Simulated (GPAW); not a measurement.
## Quasiparticle gap of PdS2 in GPAW

Wanted: ground state, empty states, screening and self-energy for PdS2.

Main program and level: GPAW 26.7.0; LDA and many-body steps on it, plane waves.

## Step 1: The starting structure

The cell holds 6 atoms: 2 Pd and 4 S. Its edges and angles: a = 5.460 Å, b = 5.541 Å, c = 12.100 Å, α = 90.0°, β = 90.0°, γ = 90.0°. It derives from PdS2. Vacuum lies along c.

## Step 2: Ground state

This step: GPAW 26.7.0; DFT, LDA, plane waves, PAW.

The ground-state density comes first.

Input file run.py:

```python
import json
import numpy as np
from gpaw.mpi import world
from ase import Atoms
from gpaw import GPAW, PW, FermiDirac

atoms = Atoms(['Pd', 'Pd', 'S', 'S', 'S', 'S'],
    cell=[[5.4600000000, 0.0000000000, 0.0000000000],
      [0.0000000000, 5.5410000000, 0.0000000000],
      [0.0000000000, 0.0000000000, 12.1000000000]],
    scaled_positions=[[0.5000000000, 0.0000000000, 0.5000000000],
      [0.0000000000, 0.5000000000, 0.5000000000],
      [0.1070000000, 0.1120000000, 0.4533202479],
      [0.6070000000, 0.3880000000, 0.5466797521],
      [0.8930000000, 0.8880000000, 0.5466797521],
      [0.3930000000, 0.6120000000, 0.4533202479]],
    pbc=(True, True, False))
calc = GPAW(mode=PW(450),
    xc='LDA',
    kpts={'size': (6, 6, 1), 'gamma': True},
    occupations=FermiDirac(0.001),
    nbands=-9,
    convergence={'density': 1e-6, 'bands': -3},
    maxiter=100,
    txt='gs.txt')
atoms.calc = calc
res = {'energy': atoms.get_potential_energy(), 'forces': atoms.get_forces(), 'stress': atoms.get_stress()}
kpts = calc.get_ibz_k_points()
res['kpts'] = kpts
res['eigenvalues'] = [calc.get_eigenvalues(kpt=k) for k in range(len(kpts))]
res['n_electrons'] = calc.get_number_of_electrons()
calc.write('gs.gpw')

if world.rank == 0:
    with open('result.json', 'w') as f:
        json.dump(res, f, default=lambda x: x.tolist())
```

Launch:

```bash
mpirun -n 4 gpaw python run.py
```

Numbers of over 12 decimals in the logs are rounded to 6 here.

The log of the run:

```text
__  _  _
 | _ |_)|_||  |
 |__||  | ||/\| - 26.7.0

Input parameters:
  mode=PW(ecut=450.000000),
  convergence={'density': 1e-06, 'bands': -3},
  kpts=MonkhorstPack(size=(6, 6, 1), gamma=True),
  maxiter=100,
  nbands=-9,
  occupations=Occupations(name='fermi-dirac', width=0.001, fixmagmom=False),
  xc=XC(name='LDA')
  [... matrices ...]
Diagonalizing LCAO Hamiltonian
Converting LCAO to pw mode
    .------------.
   /|            |
  / |            |
 *  |            |
 |  |            |
 |  |            |
 |  |            |
 |  |          S |
 |  |            |
 | Pd   S S      |
 |  |            |
 | S|   Pd       |
 |  |            |
 |  |            |
 |  |            |
 |  .------------.
 | /            /
 |/            /
 *------------*

Atoms  # Å, Bohr magnetons
|   | symbol |        x |        y |        z |    initial magnetic moments |
| 0 |     Pd | 2.730000 | 0.000000 | 6.050000 | ( 0.0000,  0.0000,  0.0000) |
| 1 |     Pd | 0.000000 | 2.770500 | 6.050000 | ( 0.0000,  0.0000,  0.0000) |
| 2 |      S | 0.584220 | 0.620592 | 5.485175 | ( 0.0000,  0.0000,  0.0000) |
| 3 |      S | 3.314220 | 2.149908 | 6.614825 | ( 0.0000,  0.0000,  0.0000) |
| 4 |      S | 4.875780 | 4.920408 | 6.614825 | ( 0.0000,  0.0000,  0.0000) |
| 5 |      S | 2.145780 | 3.391092 | 5.485175 | ( 0.0000,  0.0000,  0.0000) |

Unit cell  # Å
| periodic |        x |        y |         z |   lengths |    angles |
|      yes | 5.460000 | 0.000000 |  0.000000 |  5.460000 | 90.000000 |
|      yes | 0.000000 | 5.541000 |  0.000000 |  5.541000 | 90.000000 |
|       no | 0.000000 | 0.000000 | 12.100000 | 12.100000 | 90.000000 |

Number of symmetries: 2
Symmetry operations  # r_c * U_cc + t_c -> r_c
|   | kind |            matrix            |
| 0 |  E   |  1, 0, 0,  0, 1, 0,  0, 0, 1 |
| 1 |  i   | -1, 0, 0,  0,-1, 0,  0, 0,-1 |

BZ-sampling:
  Number of BZ points: 36
  Number of IBZ points: 20

  Monkhorst-Pack size: [6, 6, 1]
  Monkhorst-Pack shift: [0.083333, 0.083333, 0.0]

K-points  # in reciprocal-cell coordinates
|     |                                coordinates |     weight |
|   0 | (  0.00000000,   0.00000000,   0.00000000) | 0.02777778 |
|   1 | (  0.00000000,   0.16666667,   0.00000000) | 0.05555556 |
|   2 | (  0.00000000,   0.33333333,   0.00000000) | 0.05555556 |
|   3 | (  0.00000000,   0.50000000,   0.00000000) | 0.02777778 |
|   4 | (  0.16666667,  -0.33333333,   0.00000000) | 0.05555556 |
|   5 | (  0.16666667,  -0.16666667,   0.00000000) | 0.05555556 |
|   6 | (  0.16666667,   0.00000000,   0.00000000) | 0.05555556 |
|   7 | (  0.16666667,   0.16666667,   0.00000000) | 0.05555556 |
|   8 | (  0.16666667,   0.33333333,   0.00000000) | 0.05555556 |
|   9 | (  0.16666667,   0.50000000,   0.00000000) | 0.05555556 |
| ... |                                            |            |
|  19 | (  0.50000000,   0.50000000,   0.00000000) | 0.02777778 |

Plane wave coefficients: 7957
Cutoff: 450.000000 eV

Spin-components: 1 (collinear spins)
Bands:           37
Projectors:      32
Spin-degeneracy: 2
Datatype:        complex128

  Storage: CPU
  Wave functions: 94_068_800 bytes (23_517_200 per core)
  Projectors: 66_102_400 bytes (16_525_600 per core)
  [... matrices ...]
Parallelization:
  kpt:    4
  domain: 1
  band:   1

Density:
  Valence electrons: 56.0
  Components: 1
  Grid points: [27 28 60]
  Charge: 0.0  # |e|

Potential:
  Grid points: [27 28 60]

species:
  Pd:
    name:    Palladium
    Z:       46.0
    valence: 16
    core:    30
    charge:  0.0  # [|e|]
    compensation charges:
      type: gauss
      rc: 0.38  # [Å]
      lmax: 2
    cutoffs:
      filter: 2.38  # [Å]
      core: 2.28  # [Å]
    projectors
    | kind |    occ | energy [eV] | rcut [Å] |
    |   5s |  0.000 |      -3.604 |    1.228 |
    |   4p |  6.000 |     -51.371 |    1.360 |
    |   5p |  0.000 |      -0.356 |    1.360 |
    |   4d | 10.000 |      -4.308 |    1.228 |
    |    s |        |      23.607 |    1.228 |
    |    d |        |      22.904 |    1.228 |

    Using partial waves for Pd as LCAO basis

  S:
    name:    Sulfur
    Z:       16.0
    valence: 6
    core:    10
    charge:  0.0  # [|e|]
    compensation charges:
      type: gauss
      rc: 0.24  # [Å]
      lmax: 2
    cutoffs:
      filter: 1.77  # [Å]
      core: 1.66  # [Å]
    projectors
    | kind |    occ | energy [eV] | rcut [Å] |
    |   3s |  2.000 |     -17.278 |    0.974 |
    |   3p |  4.000 |      -7.106 |    0.979 |
    |    s |        |       9.933 |    0.974 |
    |    p |        |      20.105 |    0.979 |
    |    d |        |       0.000 |    0.900 |

    Using partial waves for S as LCAO basis

Reference energy: -317494.491969  # eV

eigensolver:
  PPCG
  Converge bands: -3
  niter=2

density mixing:
  MSR1-Mixer
  Pratt-step length: 0.05
  Maximum mixing coefficient: 0.75
  Old densities: 10
  SVD Regularization: 0.005
  Good broyden scale: 1.0
  Trust region scale: 1.0
  Backstep threshold: 4.0
  History deletion threshold: 6.0
  Fourier metric: weight=20.0, sigma=0.015

occupation numbers:
  Fermi-Dirac:
    width: 0.0010  # eV

poisson solver:
  ecut: 3600.000000  # eV

xc functional:
  name: None

Initialization done in: 2.298 s

convergence criteria:
- Maximum integral of absolute [dens]ity change: 1e-06 electrons / valence electron
- Maximum [total energy] change in last 3 cyles: 0.0005 eV / valence electron
- Maximum integral of absolute [eigenst]ate change: 4e-08 eV^2 / valence electron
maximum number of iterations: 100

SCF iterations
|iter     |     time |      energy | eigst |  dens |
|iter:   1|  |  -36.510156 | +0.95 |       |
|iter:   2|  |  -34.113020 | -0.17 | -0.91 |
|iter:   3|  |  -30.583846 | -0.09 | -1.00 |
|iter:   4|  |  -30.496943 | -1.22 | -1.49 |
|iter:   5|  |  -30.426397 | -1.58 | -1.68 |
|iter:   6|  |  -30.425952 | -2.10 | -2.63 |
|iter:   7|  |  -30.426115c| -2.46 | -3.07 |
|iter:   8|  |  -30.426133c| -2.85 | -3.40 |
|iter:   9|  |  -30.426150c| -3.21 | -3.68 |
|iter:  10|  |  -30.426162c| -3.59 | -4.18 |
|iter:  11|  |  -30.426167c| -3.94 | -4.85 |
|iter:  12|  |  -30.426169c| -4.29 | -5.24 |
|iter:  13|  |  -30.426170c| -4.66 | -5.60 |
|iter:  14|  |  -30.426170c| -4.99 | -5.84 |
|iter:  15|  |  -30.426170c| -5.37 | -5.96 |
|iter:  16|  |  -30.426170c| -5.70 | -6.14c|
|iter:  17|  |  -30.426170c| -6.06 | -6.58c|
|iter:  18|  |  -30.426170c| -6.38 | -6.86c|
|iter:  19|  |  -30.426170c| -6.79 | -7.00c|
|iter:  20|  |  -30.426170c| -7.12 | -7.65c|
|iter:  21|  |  -30.426170c| -7.48c| -7.51c|

Converged in 21 steps
SCF loop duration: 90.420 s (4.306 s/step)
Energy contributions relative to reference atoms: (reference = -317494.491969)
  [... matrices ...]
Energy contributions:
  Kinetic:          15.819616
  Coulomb:         -24.026977
  Zero:             -0.231894
  External:          0.000000
  Xc:              -21.986915
  Entropy:          -0.000000
  Spinorbit:         0.000000
  ----------------------------
  Free energy:     -30.426170
  Extrapolated:    -30.426170

dipole moment: (-16.370619, -16.613479, 0.000001)  # |e|*Ang

Fermi level: -1.648
Eigenvalues  # (at kpt = [0.000, 0.000, 0.000])
| band index |      eig [eV] | occ [0-2] |
|          0 |       -52.584 |     2.000 |
|        ... |               |           |
|         20 |        -5.157 |     2.000 |
|         21 |        -4.894 |     2.000 |
|         22 |        -4.508 |     2.000 |
|         23 |        -4.505 |     2.000 |
|         24 |        -3.859 |     2.000 |
|         25 |        -3.177 |     2.000 |
|         26 |        -2.992 |     2.000 |
|         27 |        -2.054 |     2.000 |
|         28 |        -0.131 |     0.000 |
[...]
|         35 |         3.952 |     0.000 |
|         36 |         4.828 |     0.000 |

Gap: 0.813 eV
Transition (v -> c):
  (s=0, k=0, n=27, [0.00, 0.00, 0.00]) -> (s=0, k=19, n=28, [0.50, 0.50, 0.00])
Direct/indirect transitions are different
Direct gap: 1.582 eV
Transition at: (s=0, k=12, n=27, [0.33, 0.00, 0.00])
vacuum-level: 3.580  # V

Forces  # eV/Ang
|        x |        y |        z |
|  0.00000 |  0.00000 |  0.00000 |  # Pd   0
|  0.00000 |  0.00000 |  0.00000 |  # Pd   1
|  0.47639 |  0.50940 | -0.45422 |  # S    2
|  0.47642 | -0.50940 |  0.45422 |  # S    3
| -0.47639 | -0.50940 |  0.45422 |  # S    4
| -0.47642 |  0.50940 | -0.45422 |  # S    5

Force computation time: 0.550  # s

Stress tensor  # eV/Ang^3
|         x |        y |         z |
|  0.004668 | 0.000000 | -0.000000 |
|  0.000000 | 0.005473 |  0.003154 |
| -0.000000 | 0.003154 | -0.002016 |

Stress computation time: 3.665  # s

# Writing to gs.gpw (mode='')
  [... matrices ...]
```

Elapsed: 100 s, on 4 MPI ranks of Arm Neoverse N1, shared host; peak memory 1.1 GiB; 6.6 min of CPU time.

This step gave:

```
total energy               : -30.43 eV
gap                        : 0.8128 eV
k of the valence top       : 0, 0, 0
k of the conduction bottom : 0.5, 0.5, 0
least direct gap           : 1.582 eV
```

The gap is indirect, with the least direct gap 0.77 eV higher.

## Step 3: Bands along the symmetry lines

Levels along a band path, at the cheap level, show where the edges lie and whether the meshes to come will hold them.

Input file run.py:

```python
import json
import numpy as np
from gpaw.mpi import world
from gpaw import GPAW

path = [[0.000000, 0.000000, 0.000000],
    [0.062500, 0.000000, 0.000000],
    [0.125000, 0.000000, 0.000000],
    [0.187500, 0.000000, 0.000000],
    [0.250000, 0.000000, 0.000000],
    [0.312500, 0.000000, 0.000000],
    [0.375000, 0.000000, 0.000000],
    [0.437500, 0.000000, 0.000000],
    [0.500000, 0.000000, 0.000000],
    [0.500000, 0.062500, 0.000000],
    [0.500000, 0.125000, 0.000000],
    [0.500000, 0.187500, 0.000000],
    [0.500000, 0.250000, 0.000000],
    [0.500000, 0.312500, 0.000000],
    [0.500000, 0.375000, 0.000000],
    [0.500000, 0.437500, 0.000000],
    [0.500000, 0.500000, 0.000000],
    [0.437500, 0.500000, 0.000000],
    [0.375000, 0.500000, 0.000000],
    [0.312500, 0.500000, 0.000000],
    [0.250000, 0.500000, 0.000000],
    [0.187500, 0.500000, 0.000000],
    [0.125000, 0.500000, 0.000000],
    [0.062500, 0.500000, 0.000000],
    [0.000000, 0.500000, 0.000000],
    [0.000000, 0.437500, 0.000000],
    [0.000000, 0.375000, 0.000000],
    [0.000000, 0.312500, 0.000000],
    [0.000000, 0.250000, 0.000000],
    [0.000000, 0.187500, 0.000000],
    [0.000000, 0.125000, 0.000000],
    [0.000000, 0.062500, 0.000000],
    [0.000000, 0.000000, 0.000000]]
calc = GPAW('gs.gpw').fixed_density(kpts=path,
    symmetry='off',
    nbands=38,
    convergence={'bands': 34},
    txt='bands.txt')
res = {}
kpts = calc.get_ibz_k_points()
res['kpts'] = kpts
res['eigenvalues'] = [calc.get_eigenvalues(kpt=k) for k in range(len(kpts))]
res['n_electrons'] = calc.get_number_of_electrons()

if world.rank == 0:
    with open('result.json', 'w') as f:
        json.dump(res, f, default=lambda x: x.tolist())
```

Launch:

```bash
mpirun -n 4 gpaw python run.py
```

The log of the run:

```text
Diagonalizing LCAO Hamiltonian
Converting LCAO to pw mode
convergence criteria:
- Maximum integral of absolute [eigenst]ate change: 4e-08 eV^2 / valence electron
maximum number of iterations: 100

SCF iterations
|iter     |     time |      energy | eigst |  dens |
|iter:   1|  |             | +0.79 |       |
|iter:   2|  |             | -0.17 |       |
|iter:   3|  |             | -0.90 |       |
[...]
|iter:  19|  |             | -7.07 |       |
|iter:  20|  |             | -7.32 |       |
|iter:  21|  |             | -7.57c|       |
SCF steps: 21
  __  _  _
 | _ |_)|_||  |
 |__||  | ||/\| - 26.7.0

Input parameters:
  mode=PW(ecut=450.000000),
  convergence={'bands': 34},
  gpts=array([27, 28, 60]),
  kpts=KPoints(kpts=array([[0.    , 0.    , 0.    ],
         [0.0625, 0.    , 0.    ],
         [0.125 , 0.    , 0.    ],
         [0.1875, 0.    , 0.    ],
         [0.25  , 0.    , 0.    ],
         [0.3125, 0.    , 0.    ],
         [0.375 , 0.    , 0.    ],
[...]
[0.5   , 0.0625, 0.    ],
[...]
[0.5   , 0.1875, 0.    ],
[...]
[0.5   , 0.3125, 0.    ],
[...]
[0.1875, 0.5   , 0.    ],
[...]
[0.0625, 0.5   , 0.    ],
[...]
[0.    , 0.25  , 0.    ],
         [0.    , 0.1875, 0.    ],
         [0.    , 0.125 , 0.    ],
         [0.    , 0.0625, 0.    ],
         [0.    , 0.    , 0.    ]])),
  maxiter=100,
  nbands=38,
  occupations=Occupations(name='fermi-dirac', width=0.001, fixmagmom=False),
  parallel={},
  symmetry=Symmetry(point_group=False, time_reversal=False),
  xc=XC(name='LDA')
  [... matrices ...]
timing:  # [seconds]
  Total: 0.048  # ━━━━━━━━━━━━━━━━━━━━━━━━━━━━━━━━━━━━━━━━━━━━━━━━━━━━━━━━━━━
```

Elapsed: 2.5 min, on 4 MPI ranks; peak memory 1.2 GiB.

Numbers from this step:

- gap: 0.8128 eV
- k of the valence top: 0, 0, 0
- k of the conduction bottom: 0.5, 0.5, 0
- least direct gap: 1.560 eV

The gap is 0.813 eV, as in the run before at this level.

The electronic bands at the labelled points (eV, zero at the top of the highest filled band):

| point | band 25 | band 26 | band 27 | band 28 | band 29 | band 30 | band 31 | band 32 |
| --- | --- | --- | --- | --- | --- | --- | --- | --- |
| Γ | -1.81 | -1.12 | -0.94 | 0.00 | 1.92 | 2.53 | 2.70 | 3.36 |
| halfway | -1.86 | -1.26 | -0.96 | -0.07 | 1.63 | 2.35 | 2.76 | 2.77 |
| X | -1.67 | -1.67 | -0.27 | -0.27 | 1.54 | 1.54 | 2.93 | 2.93 |
| halfway | -1.67 | -1.67 | -0.59 | -0.59 | 1.31 | 1.31 | 3.20 | 3.20 |
| S | -1.54 | -1.54 | -0.99 | -0.99 | 0.81 | 0.81 | 3.67 | 3.67 |
| halfway | -1.42 | -1.42 | -0.77 | -0.77 | 1.16 | 1.16 | 3.10 | 3.10 |
| Y | -1.52 | -1.52 | -0.38 | -0.38 | 1.56 | 1.56 | 2.57 | 2.57 |
| halfway | -1.82 | -1.24 | -0.98 | -0.13 | 1.69 | 2.03 | 2.58 | 3.19 |
| Γ | -1.81 | -1.12 | -0.94 | 0.00 | 1.92 | 2.53 | 2.70 | 3.36 |

## Step 4: Empty states on the mesh, 4×4×1 mesh, 396 bands

The sums over transitions need many empty states on a uniform mesh; this step solves for them.

Input file run.py:

```python
import json
import numpy as np
from gpaw.mpi import world
from gpaw import GPAW

calc = GPAW('gs.gpw').fixed_density(kpts={'size': (4, 4, 1), 'gamma': True},
    nbands=462,
    convergence={'bands': 396},
    update_fermi_level=True,
    txt='nscf.txt')
calc.write('full.gpw', mode='all')
res = {}
kpts = calc.get_ibz_k_points()
res['kpts'] = kpts
res['eigenvalues'] = [calc.get_eigenvalues(kpt=k) for k in range(len(kpts))]
res['n_electrons'] = calc.get_number_of_electrons()

if world.rank == 0:
    with open('result.json', 'w') as f:
        json.dump(res, f, default=lambda x: x.tolist())
```

Launch:

```bash
mpirun -n 4 gpaw python run.py
```

The log of the run:

```text
Diagonalizing LCAO Hamiltonian
Converting LCAO to pw mode
convergence criteria:
- Maximum integral of absolute [eigenst]ate change: 4e-08 eV^2 / valence electron
maximum number of iterations: 100

SCF iterations
|iter     |     time |      energy | eigst |  dens |
|iter:   1|  |             | +4.30 |       |
|iter:   2|  |             | +3.11 |       |
|iter:   3|  |             | +2.10 |       |
[...]
|iter:  14|  |             | -6.62 |       |
|iter:  15|  |             | -7.02 |       |
|iter:  16|  |             | -7.43c|       |
SCF steps: 16
  __  _  _
 | _ |_)|_||  |
 |__||  | ||/\| - 26.7.0

Input parameters:
  mode=PW(ecut=450.000000),
  convergence={'bands': 396},
  gpts=array([27, 28, 60]),
  kpts=MonkhorstPack(size=(4, 4, 1), gamma=True),
  maxiter=100,
  nbands=462,
  occupations=Occupations(name='fermi-dirac', width=0.001, fixmagmom=False),
  parallel={},
  xc=XC(name='LDA')
# Writing to full.gpw (mode='all')
  [... matrices ...]

timing:  # [seconds]
  Total: 0.459  # ━━━━━━━━━━━━━━━━━━━━━━━━━━━━━━━━━━━━━━━━━━━━━━━━━━━━━━━━━━━
```

It took 14 min on 4 MPI ranks; peak memory 2 GiB; 56 min of CPU time.

Numbers from this step:

```yaml
gap: 0.8128 eV
k_of_the_valence_top: 0, 0, 0
k_of_the_conduction_bottom: 0.5, 0.5, 0
least_direct_gap: 1.696 eV
k_points_computed: 10
lowest_point_of_the_top_converged_band_above_the_valence_top: 57.7792 eV
```

On this mesh the gap is 0.813 eV.

[end of part 1 of 2]

[Paths, hosts, dates, memory and timing lines, banners, echoed tables and standing remarks are left out of the program output.]

[Logs are printed without paths, hosts, clocks, repeated set-up lines and the standing remarks that a program may print on its own settings, such as how far it seeks lower states.]

[Runs of the session that timed out or met a known fault of the program may be left out.]

[Hosts, paths, dates, database ids (printed as entryN), source tags and the programs' standing remarks are cut or masked in the printed files.]
